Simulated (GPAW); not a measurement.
# Core-hole calculation of the Se K edge in CdSe (F-43m), part 2 of 3

How does the Se K edge of CdSe (F-43m) move when the bonds are compressed or stretched?

GPAW 26.7.0; X-ray absorption from dipole matrix elements to empty bands, plane-wave PAW PBE.

So far. Step 2 (Ground state of the crystal): The mesh shows a gap of 0.54 eV, so the hole is first treated in a charged cell, without the excited electron.

## Step 4: Spectrum with FCH, Se atom 2

The holes are 6.1 Å apart. In GPAW the data set carries the hole's charge, so charge=0 means a charged cell and charge=-1 a neutral one. The excited electron is left out and a uniform background balances the charge. After the field has converged, empty bands are computed with the density fixed and the dipole matrix elements are summed.

The absorber has 4 Cd at 2.66 Å (tetrahedral, site symmetry -43m).

The input, xas.py:

```python
import numpy as np
from ase import Atoms
from ase.parallel import parprint, paropen
from gpaw import GPAW, PW, FermiDirac, Mixer, MixerDif, setup_paths
from gpaw.test import gen
setup_paths.insert(0, '.')
gen('Se', name='fch1s', xcname='PBE', corehole=(1, 0, 1), write_xml=True)
from gpaw.mpi import world
world.barrier()

atoms = Atoms('Cd4Se4',
    cell=[[0, -6.1405424, 0],
     [-6.1405424, 0, 0],
     [0, 0, -6.1405424]],
    scaled_positions=[[0, 0, 0],
     [0.5, 0, 0.5],
     [0, 0.5, 0.5],
     [0.5, 0.5, 0],
     [0.75, 0.75, 0.75],
     [0.25, 0.75, 0.25],
     [0.75, 0.25, 0.25],
     [0.25, 0.25, 0.75]],
    pbc=True)
atoms.calc = calc = GPAW(legacy_gpaw=True, mode=PW(430), xc='PBE', setups={4: 'fch1s'},
    kpts={'size': (3, 3, 3), 'gamma': True}, occupations=FermiDirac(0.02),
    charge=0, mixer=Mixer(0.1, 5, 50), maxiter=150,
    convergence={'density': 0.0001}, txt='scf.txt')
energy = atoms.get_potential_energy() + calc.get_reference_energy()
ef = calc.get_fermi_level()
out = dict(energy=energy, fermi=ef, forces=atoms.get_forces().tolist())
parprint(f'all-electron energy {energy:.4f} eV, Fermi level {ef:.4f} eV')
ev = np.array([[calc.get_eigenvalues(k, s) for k in range(len(calc.get_ibz_k_points()))] for s in range(calc.get_number_of_spins())])
out['homo'], out['lumo'], out['counts'] = ev[ev < ef].max(), ev[ev > ef].min(), sorted(set((ev < ef).sum((0, 2)).tolist()))
out['filled'] = (ev[:, 0] < ef).sum(1).tolist()

from ase.units import Ha
from gpaw.xas import dipole_matrix_elements
nb = int(calc.get_number_of_electrons() / 2) + 140
top, nb = nb, nb + 8 + nb // 12
nscf = calc.fixed_density(kpts={'size': (3, 3, 3), 'gamma': True}, nbands=nb,
    convergence={'bands': top, 'eigenstates': 1e-5}, maxiter=60, txt='nscf.txt')
cell = atoms.cell.array
ops = [cell.T @ U.T @ np.linalg.inv(cell.T) for U in nscf.wfs.kd.symmetry.op_scc]
filled = [36]  # bands filled in the ground state, by spin
E = np.arange(-6, 34, 0.1)
fwhm = np.interp(E, [4, 25], [2.33, 3.5])
Y, X, zero, highest = 0, 0, 1e9, 1e9
for spin in range(nscf.get_number_of_spins()):
    wfs = nscf.wfs
    A = dipole_matrix_elements(wfs.setups[4])
    eps = np.zeros((wfs.kd.nibzkpts, nb))
    d = np.zeros((3, A.shape[1], wfs.kd.nibzkpts, nb), complex)
    for kpt in wfs.kpt_u:
        if kpt.s == spin and 4 in kpt.P_ani:
            eps[kpt.k] = kpt.eps_n * Ha
            d[:, :, kpt.k] = (kpt.weight * wfs.nspins / 2) ** 0.5 * np.inner(A, kpt.P_ani[4])
    world.sum(eps)
    world.sum(d)
    T = np.einsum('amkn,bmkn->abkn', d, d.conj()).real
    T = sum(np.einsum('ai,ijkn,bj->abkn', R, T, R) for R in ops) / len(ops)
    empty = np.ones_like(eps, bool) & (np.arange(nb) >= filled[spin])
    zero, highest = min(zero, eps[empty].min()), min(highest, eps[:, top - 1].min())
    lines = [(eps, T, empty)] if spin == 0 else lines + [(eps, T, empty)]
for eps, T, empty in lines:
    f = np.einsum('aakn->akn', T).reshape(3, -1)
    x = eps.ravel() - zero
    w = np.interp(x, E, fwhm) / 2.35482
    g = np.exp(-0.5 * ((E[:, None] - x) / w) ** 2) / (w * (2 * np.pi) ** 0.5)
    Y = Y + (f * empty.ravel()) @ g.T
    X = X + (f * ~empty.ravel()) @ g.T
out.update(E=E.round(2).tolist(), xas=Y.tolist(), xes=X.tolist(), zero=zero, valid=highest - zero, nk=len(eps), nb=nb)
for i in range(0, len(E), 10):
    parprint(f'{E[i]:7.2f}', *(f'{v:10.3e}' for v in Y[:, i]))
import json
with paropen('out.json', 'w') as f:
    json.dump(out, f)
```

Launch:

```bash
> OMP_NUM_THREADS=1 mpirun -n 2 gpaw python xas.py
```

Numbers of over 12 decimals in the logs are rounded to 6 here.

Output:

```text
Input parameters:
  convergence: {density: 0.0001}
  kpts: {gamma: True,
         size: (3, 3, 3)}
  maxiter: 150
  mixer: {backend: pulay,
          beta: 0.1,
          method: separate,
          nmaxold: 5,
          weight: 50}
  mode: {ecut: 430.0,
         name: pw}
  occupations: {fixmagmom: False,
                name: fermi-dirac,
                width: 0.02}
  setups: {4: fch1s}
  xc: PBE

Initialize ...

[... PAW data sets ...]

Reference energy: -860403.294958  # eV

Spin-paired calculation

[... convergence settings ...]
Symmetries present (total): 6
  [... symmetry matrices ...]

27 k-points: 3 x 3 x 3 Monkhorst-Pack grid
6 k-points in the irreducible part of the Brillouin zone
       k-points in crystal coordinates                weights
   0:     0.00000000    0.00000000    0.00000000          1/27
   1:     0.33333333    0.00000000   -0.33333333          6/27
   2:     0.33333333    0.00000000    0.00000000          6/27
   3:     0.33333333    0.33333333   -0.33333333          6/27
   4:     0.33333333    0.33333333    0.00000000          6/27
   5:     0.33333333    0.33333333    0.33333333          2/27

Wave functions: Plane wave expansion
  Cutoff energy: 430.000 eV
  Number of coefficients (min, max): 4673, 4701
  Pulay-stress correction: 0.000000 eV/Ang^3 (de/decut=0.000000)
  Using FFTW library
  Wavefunction extrapolation:
    Improved wavefunction reuse through dual PAW basis

Occupation numbers: Fermi-Dirac:
  width: 0.0200  # eV

Eigensolver
   Davidson(niter=2)

Densities:
  Coarse grid: 30*30*30 grid
  Fine grid: 60*60*60 grid
  Total Charge: 1.000000

Density mixing:
  Method: separate
  Backend: pulay
  Linear mixing parameter: 0.1
  old densities: 5
  Width of damping distribution: 1.1
  Damping of long wavelength oscillations: 50

[... Hamiltonian set-up ...]
Number of atoms: 8
Number of atomic orbitals: 52
Number of bands in calculation: 48
Number of valence electrons: 72
Bands to converge: occupied

... initialized

Initializing position-dependent things.

Density initialized from atomic densities
Creating initial wave functions:
  48 bands from LCAO basis set

                     Cd

            Cd
         Se
             CdSe
                   Cd
                Se

       Se

Atomic positions and initial magnetic moments

Positions:
   0 Cd     0.000000    0.000000    0.000000    ( 0.0000,  0.0000,  0.0000)
   1 Cd     0.000000   -3.070271   -3.070271    ( 0.0000,  0.0000,  0.0000)
   2 Cd    -3.070271    0.000000   -3.070271    ( 0.0000,  0.0000,  0.0000)
   3 Cd    -3.070271   -3.070271    0.000000    ( 0.0000,  0.0000,  0.0000)
   4 Se    -4.605407   -4.605407   -4.605407    ( 0.0000,  0.0000,  0.0000)
   5 Se    -4.605407   -1.535136   -1.535136    ( 0.0000,  0.0000,  0.0000)
   6 Se    -1.535136   -4.605407   -1.535136    ( 0.0000,  0.0000,  0.0000)
   7 Se    -1.535136   -1.535136   -4.605407    ( 0.0000,  0.0000,  0.0000)

Unit cell:
           periodic     x           y           z      points  spacing
  1. axis:    yes    0.000000   -6.140542    0.000000    30     0.2047
  2. axis:    yes   -6.140542    0.000000    0.000000    30     0.2047
  3. axis:    yes    0.000000    0.000000   -6.140542    30     0.2047

  Lengths:   6.140542   6.140542   6.140542
  Angles:   90.000000  90.000000  90.000000

Effective grid spacing dv^(1/3) = 0.2047

iter:   1   -40.575813
iter:   2   -39.225442   -1.95  -1.16
iter:   3   -37.248447   -1.05  -1.22
iter:   4   -37.255257   -2.96  -1.51
iter:   5   -37.218718   -2.81  -1.54
iter:   6   -37.199854   -3.62  -2.30
iter:   7   -37.196621c  -3.66  -2.37
iter:   8   -37.196121c  -4.52  -2.90
iter:   9   -37.196243c  -4.96  -3.11
iter:  10   -37.196161c  -5.48  -3.17
iter:  11   -37.196159c  -6.43  -3.63
iter:  12   -37.196154c  -6.30  -3.76
iter:  13   -37.196155c  -7.03  -3.99
iter:  14   -37.196155c  -7.26  -4.04c
iter:  15   -37.196155c  -7.77c -4.53c

Converged after 15 iterations.

Dipole moment: (-0.316120, -0.316120, -0.316120) |e|*Ang

Energy contributions relative to reference atoms: (reference = -860403.294958)

Kinetic:        +55.595228
Potential:      -65.329405
External:        +0.000000
XC:             -27.693791
Entropy (-ST):   -0.000000
Local:           +0.231813
SIC:             +0.000000
--------------------------
Free energy:    -37.196155
Extrapolated:   -37.196155

Showing only first 2 kpts
 Kpt  Band  Eigenvalues  Occupancy
  0    34      3.15846    2.00000
  0    35      3.15846    2.00000
  0    36      3.74206    0.00000
  0    37      6.64186    0.00000

  1    34      2.32977    2.00000
  1    35      2.93774    2.00000
  1    36      5.91087    0.00000
[...]
Fermi level: 3.46122

Gap: 0.584 eV
Transition (v -> c):
  (s=0, k=0, n=35, [0.00, 0.00, 0.00]) -> (s=0, k=0, n=36, [0.00, 0.00, 0.00])
No difference between direct/indirect transitions

Forces in eV/Ang:
  0 Cd   -0.60635   -0.60635   -0.60635
  1 Cd   -0.60635    0.60636    0.60636
  2 Cd    0.60636   -0.60635    0.60636
  3 Cd    0.60636    0.60636   -0.60635
  4 Se    0.00001    0.00001    0.00001
  5 Se   -0.00000   -0.00001   -0.00001
  6 Se   -0.00001   -0.00000   -0.00001
  7 Se   -0.00001   -0.00001   -0.00000
Scalar-relativistic atomic PBE calculation for Se (Selenium, Z=34)
Core hole in 1s state (1s occupation: 1.0)
600 radial gridpoints.
|------------------------------------------------|
|------------------------------------------------|
[... the atom generator's iteration count ...]

Energy contributions:
-------------------------
Kinetic:    +1995.332652
XC:           -77.338929
Potential:  -3880.415820
-------------------------
Total:      -1962.422097

state      eigenvalue         ekin         rmax
-----------------------------------------------
1s^1.0 :  -474.645999   596.265971        0.029
2s^2.0 :   -62.888667   119.745014        0.161
2p^6.0 :   -56.461753   117.818727        0.128
3s^2.0 :    -8.979962    28.652734        0.489
3p^6.0 :    -6.776424    26.375695        0.482
3d^10.0:    -2.889029    21.572423        0.430
4s^2.0 :    -1.099374     4.413458        1.422
4p^4.0 :    -0.643622     3.138376        1.627
-----------------------------------------------
(units: Bohr and Hartree)

Generating PAW setup
Kinetic energy of the core from tauc = 1996.400626
Cutoffs:
rc(s)=1.600
rc(p)=1.900
rc(d)=1.600
rc(vbar)=1.440
rc(comp)=1.600
rc(nct)=1.900

Kinetic energy of the core states: 1973.952231
Charge: 1.0
Core electrons: 27.0
Valence electrons: 6.0
Pseudo-core charge: 0.683671
Shape function alpha=3.906
Pseudo-electron charge 7.110734
state    eigenvalue         norm
--------------------------------
4s(2) :    -1.099374     1.141074
*s    :    -0.099374
4p(4) :    -0.643622     1.036229
*p    :     0.356378
*d    :     0.000000
--------------------------------

Diagonalizing with gridspacing h=0.050

state   all-electron     PAW
-------------------------------
4s:      -1.099374    -1.100023
4p:      -0.643622    -0.644201
*d:                   -0.133486
*f:                   -0.018142
-------------------------------
all-electron energy -860440.4911 eV, Fermi level 3.4612 eV
[...]
31.00  9.715e-08  9.715e-08  9.715e-08
  32.00  8.223e-08  8.223e-08  8.223e-08
  33.00  7.662e-08  7.662e-08  7.662e-08
```

Run time: 92 s. Hardware: 2 MPI ranks of Arm Neoverse V1, shared host; peak memory 0.35 GiB; 3.1 min of CPU time.

The Se K spectrum, Se atom 2, full core hole (charged cell) (energy from the lowest empty level; intensity scaled to a mean of 1 over the first 20 eV):

```csv
E (eV),intensity
-2.0,0.00
-1.5,0.00
-1.0,0.01
-0.5,0.02
0.0,0.06
0.5,0.16
1.0,0.32
1.5,0.57
2.0,0.86
2.5,1.15
3.0,1.37
3.5,1.47
4.0,1.46
4.5,1.40
5.0,1.37
5.5,1.40
6.0,1.48
6.5,1.54
7.0,1.53
7.5,1.43
8.0,1.25
8.5,1.06
9.0,0.88
9.5,0.75
10.0,0.65
10.5,0.58
11.0,0.55
11.5,0.58
12.0,0.66
12.5,0.78
13.0,0.92
13.5,1.05
14.0,1.16
14.5,1.22
15.0,1.22
15.5,1.15
16.0,1.06
16.5,0.96
17.0,0.89
17.5,0.87
18.0,0.87
18.5,0.89
19.0,0.90
19.5,0.89
20.0,0.88
20.5,0.89
21.0,0.93
21.5,1.00
22.0,1.09
22.5,1.17
23.0,1.21
23.5,1.19
24.0,1.14
24.5,1.06
25.0,0.98
25.5,0.93
26.0,0.90
26.5,0.91
27.0,0.94
27.5,1.00
28.0,1.08
28.5,1.17
29.0,1.25
29.5,1.30
30.0,1.32
30.5,1.28
31.0,1.20
31.5,1.10
32.0,1.02
```

Main maxima below 30 eV (height): 3.6 eV (1.47), 6.8 eV (1.55), 14.8 eV (1.23), 23.2 eV (1.21) and 29.8 eV (1.32). A K edge sees empty p states on the absorber.

The energy difference (zero at 12692 eV) isn't read as a photon energy: for so heavy an absorber the terms left out (the hole's spin, the functional's error) amount to tens of eV or more.

## Step 5: Reference energy of the supercell

The cell changes for the next run, so it gets a reference energy of its own.

The cell differs from the one that the last finished run ended in (a 6.141 → 6.201 Å, b 6.141 → 6.201 Å, c 6.141 → 6.201 Å).

The input, scf.py:

```python
import numpy as np
from ase import Atoms
from ase.parallel import parprint, paropen
from gpaw import GPAW, PW, FermiDirac, Mixer, MixerDif, setup_paths
from gpaw.test import gen
setup_paths.insert(0, '.')
gen('Se', name='nch1s', xcname='PBE', corehole=(1, 0, 0), write_xml=True)
from gpaw.mpi import world
world.barrier()

atoms = Atoms('Cd4Se4',
    cell=[[0, -6.2013438, 0],
     [-6.2013438, 0, 0],
     [0, 0, -6.2013438]],
    scaled_positions=[[0, 0, 0],
     [0.5, 0, 0.5],
     [0, 0.5, 0.5],
     [0.5, 0.5, 0],
     [0.75, 0.75, 0.75],
     [0.25, 0.75, 0.25],
     [0.75, 0.25, 0.25],
     [0.25, 0.25, 0.75]],
    pbc=True)
atoms.calc = calc = GPAW(legacy_gpaw=True, mode=PW(430), xc='PBE', setups={4: 'nch1s'},
    kpts={'size': (3, 3, 3), 'gamma': True}, occupations=FermiDirac(0.02),
    charge=0, mixer=Mixer(0.1, 5, 50), maxiter=150,
    convergence={'density': 0.0001}, txt='scf.txt')
energy = atoms.get_potential_energy() + calc.get_reference_energy()
ef = calc.get_fermi_level()
out = dict(energy=energy, fermi=ef, forces=atoms.get_forces().tolist())
parprint(f'all-electron energy {energy:.4f} eV, Fermi level {ef:.4f} eV')
ev = np.array([[calc.get_eigenvalues(k, s) for k in range(len(calc.get_ibz_k_points()))] for s in range(calc.get_number_of_spins())])
out['homo'], out['lumo'], out['counts'] = ev[ev < ef].max(), ev[ev > ef].min(), sorted(set((ev < ef).sum((0, 2)).tolist()))
out['filled'] = (ev[:, 0] < ef).sum(1).tolist()
import json
with paropen('out.json', 'w') as f:
    json.dump(out, f)
```

Launch:

```bash
> OMP_NUM_THREADS=1 mpirun -n 2 gpaw python scf.py
```

Output:

```text
Input parameters:
  convergence: {density: 0.0001}
  kpts: {gamma: True,
         size: (3, 3, 3)}
  maxiter: 150
  mixer: {backend: pulay,
          beta: 0.1,
          method: separate,
          nmaxold: 5,
          weight: 50}
  mode: {ecut: 430.0,
         name: pw}
  occupations: {fixmagmom: False,
                name: fermi-dirac,
                width: 0.02}
  setups: {4: nch1s}
  xc: PBE

Initialize ...

[...]
4s(2) :    -0.634914     1.091049
*s    :     0.365086
4p(4) :    -0.239319     1.027021
*p    :     0.760681
*d    :     0.000000
--------------------------------

Diagonalizing with gridspacing h=0.050

state   all-electron     PAW
-------------------------------
4s:      -0.634914    -0.635422
4p:      -0.239319    -0.239692
*d:                    0.039336
*f:                    0.072876
-------------------------------
all-electron energy -873129.1182 eV, Fermi level 3.2926 eV
[key lines of the parts left out:]
Converged after 13 iterations.
Dipole moment: (0.000007, 0.000007, 0.000007) |e|*Ang
Free energy:    -22.515484
Fermi level: 3.29258
```

It took 18 s on 2 MPI ranks; peak memory 0.24 GiB.

Reference energy: -873129.118 eV with the cores included.

## Step 6: Spectrum with FCH, Se atom 2

Shorter bonds are expected to push antibonding states and scattering resonances up, and longer ones down; the cell is scaled to test that.

Changed against the first core-hole run: volume scale from 1 to 1.03.

xas.py: that of step 4 with these lines changed.

```diff
@@ -11,5 +11,5 @@
 atoms = Atoms('Cd4Se4',
-    cell=[[0, -6.1405424, 0],
-     [-6.1405424, 0, 0],
-     [0, 0, -6.1405424]],
+    cell=[[0, -6.2013438, 0],
+     [-6.2013438, 0, 0],
+     [0, 0, -6.2013438]],
     scaled_positions=[[0, 0, 0],
@@ -37,3 +37,3 @@
 from gpaw.xas import dipole_matrix_elements
-nb = int(calc.get_number_of_electrons() / 2) + 140
+nb = int(calc.get_number_of_electrons() / 2) + 144
 top, nb = nb, nb + 8 + nb // 12
```

Launch:

```bash
> OMP_NUM_THREADS=1 mpirun -n 2 gpaw python xas.py
```

Output:

```text
Input parameters:
  convergence: {density: 0.0001}
  kpts: {gamma: True,
         size: (3, 3, 3)}
  maxiter: 150
  mixer: {backend: pulay,
          beta: 0.1,
          method: separate,
          nmaxold: 5,
          weight: 50}
  mode: {ecut: 430.0,
         name: pw}
  occupations: {fixmagmom: False,
                name: fermi-dirac,
                width: 0.02}
  setups: {4: fch1s}
  xc: PBE

Initialize ...

[...]
*p    :     0.356378
*d    :     0.000000
--------------------------------

Diagonalizing with gridspacing h=0.050

state   all-electron     PAW
-------------------------------
4s:      -1.099374    -1.100023
4p:      -0.643622    -0.644201
*d:                   -0.133486
*f:                   -0.018142
-------------------------------
all-electron energy -860440.2800 eV, Fermi level 3.1414 eV
[...]
32.00  7.874e-08  7.874e-08  7.874e-08
  33.00  7.829e-08  7.829e-08  7.829e-08
[key lines of the parts left out:]
Converged after 15 iterations.
Dipole moment: (-0.317476, -0.317476, -0.317476) |e|*Ang
Free energy:    -36.985016
Fermi level: 3.14142
```

It took 98 s on 2 MPI ranks; peak memory 0.35 GiB.

```csv
E (eV),first run,this run
-2.0,0.00,0.00
-1.0,0.01,0.01
0.0,0.06,0.07
1.0,0.32,0.33
2.0,0.86,0.88
3.0,1.37,1.38
4.0,1.46,1.43
5.0,1.37,1.34
6.0,1.48,1.47
7.0,1.53,1.52
8.0,1.25,1.24
9.0,0.88,0.87
10.0,0.65,0.63
11.0,0.55,0.55
12.0,0.66,0.69
13.0,0.92,0.96
14.0,1.16,1.18
15.0,1.22,1.20
16.0,1.06,1.03
17.0,0.89,0.89
18.0,0.87,0.90
19.0,0.90,0.91
20.0,0.88,0.89
21.0,0.93,0.97
22.0,1.09,1.14
23.0,1.21,1.20
24.0,1.14,1.09
25.0,0.98,0.95
26.0,0.90,0.91
27.0,0.94,0.99
28.0,1.08,1.16
29.0,1.25,1.30
30.0,1.32,1.29
31.0,1.20,1.12
32.0,1.02,0.98
```

The scaled spectrum changes by 3 % r.m.s. The highest intensity below 24 eV goes from 6.8 eV (1.55) to 6.6 eV (1.54).

The photon energy of the zero moves by -0.12 eV.

## Step 7: Supercell without a hole, the energy reference

The cell changes for the next run, so it gets a reference energy of its own.

The cell differs from the one that the last finished run ended in (a 6.201 → 6.261 Å, b 6.201 → 6.261 Å, c 6.201 → 6.261 Å).

scf.py: that of step 5 with these lines changed.

```diff
@@ -11,5 +11,5 @@
 atoms = Atoms('Cd4Se4',
-    cell=[[0, -6.2013438, 0],
-     [-6.2013438, 0, 0],
-     [0, 0, -6.2013438]],
+    cell=[[0, -6.26097576, 0],
+     [-6.26097576, 0, 0],
+     [0, 0, -6.26097576]],
     scaled_positions=[[0, 0, 0],
```

Launch:

```bash
> OMP_NUM_THREADS=1 mpirun -n 2 gpaw python scf.py
```

Output:

```text
Input parameters:
  convergence: {density: 0.0001}
  kpts: {gamma: True,
         size: (3, 3, 3)}
  maxiter: 150
  mixer: {backend: pulay,
          beta: 0.1,
          method: separate,
          nmaxold: 5,
          weight: 50}
  mode: {ecut: 430.0,
         name: pw}
  occupations: {fixmagmom: False,
                name: fermi-dirac,
                width: 0.02}
  setups: {4: nch1s}
  xc: PBE

Initialize ...

[...]
4s(2) :    -0.634914     1.091049
*s    :     0.365086
4p(4) :    -0.239319     1.027021
*p    :     0.760681
*d    :     0.000000
--------------------------------

Diagonalizing with gridspacing h=0.050

state   all-electron     PAW
-------------------------------
4s:      -0.634914    -0.635422
4p:      -0.239319    -0.239692
*d:                    0.039336
*f:                    0.072876
-------------------------------
all-electron energy -873129.0718 eV, Fermi level 2.9849 eV
[key lines of the parts left out:]
Converged after 13 iterations.
Dipole moment: (-0.000001, -0.000001, -0.000001) |e|*Ang
Free energy:    -22.469134
Fermi level: 2.98487
```

Wall time 18 s (2 MPI ranks); peak memory 0.24 GiB.

Reference energy: -873129.072 eV with the cores included.

(Continued in part 3 of 3.)

[Banner, clock and machine lines of the logs are left out without a mark of their own.]

[Logs are printed without paths, hosts, clocks, repeated set-up lines and the standing remarks that a program may print on its own settings, such as how far it seeks lower states.]

[Hosts, paths, dates, database ids (printed as entryN), source tags and the programs' standing remarks are cut or masked in the printed files.]

[Lists of maxima count a maximum above −3 eV only where it reaches 4 % of the highest in the window and stands out from its surroundings by 2 % of it (1.5 % where it reaches 55 %); shoulders and weaker maxima are passed over, and of the rest the first, up to two pre-edge ones and the few strongest are named.]
